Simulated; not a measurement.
Records of electronic-structure calculations.

### LiCN (Pnma) (72 atoms): repeated cells from small to large

The cell holds 72 atoms: 24 Li, 24 C and 24 N. Cell: a = 8.730 Å, b = 11.190 Å, c = 13.040 Å, α = 90.0°, β = 90.0°, γ = 90.0°. It derives from LiCN (Pnma), repeated 1×3×2. LiCN, space group Pnma, structure from the Crystallography Open Database, 1 x 3 x 2 conventional cells; every coordinate displaced by a Gaussian of 0.06 A.

| Quantity | Value |
| --- | --- |
| method | Kohn-Sham DFT, PBE, PAW (set soft_2), plane waves (and 1 further level or step) |
| program | unnamed code |
| settings of one run | cutoff 420 eV, 4×3×3 k-mesh, Fermi-Dirac occupations, smearing width 0.025 eV, threads 32, outputs asked (dos, eigenvalues, forces, populations, stress), repeats 1×1×1, PAW set soft 2 |
| cost | 9 runs, 6.1 min in all on 1 × NVIDIA GB200 with 32 threads of Arm Neoverse V2, shared host (the runs of this entry) |
| notes | Each time is a single run, so ratios and crossover are rough. The bases also began from different starting densities. Between filled and empty levels lie 5.15 eV (on the run’s k-points); a semilocal functional tends to put such gaps too low. |
| free energy per atom | -280.0005 eV/atom |
| density | 1.031 g/cm³ |
| pressure | 6.143 GPa |
| r.m.s. force component | 5.815 eV/Å |
| spacing of highest filled and lowest empty level | 5.146 eV |
| wall time of the 9 DFT runs | 6.1 min |

Repeating the cell at Γ samples more k-points: in plane waves the energy difference from the dense mesh goes from -0.391 meV/atom at 72 atoms to -0.0203 at 864, and the force difference from 5.6 to 0.03 meV/Å. With plane waves, the time grows as the 1.0 power of the atom count between the two largest sizes, 144 and 864 atoms. The smaller run is short enough for fixed overheads to flatten this slope.

[Hosts, paths, dates, database ids (printed as entryN), source tags and the programs' standing remarks are cut or masked in the printed files.]
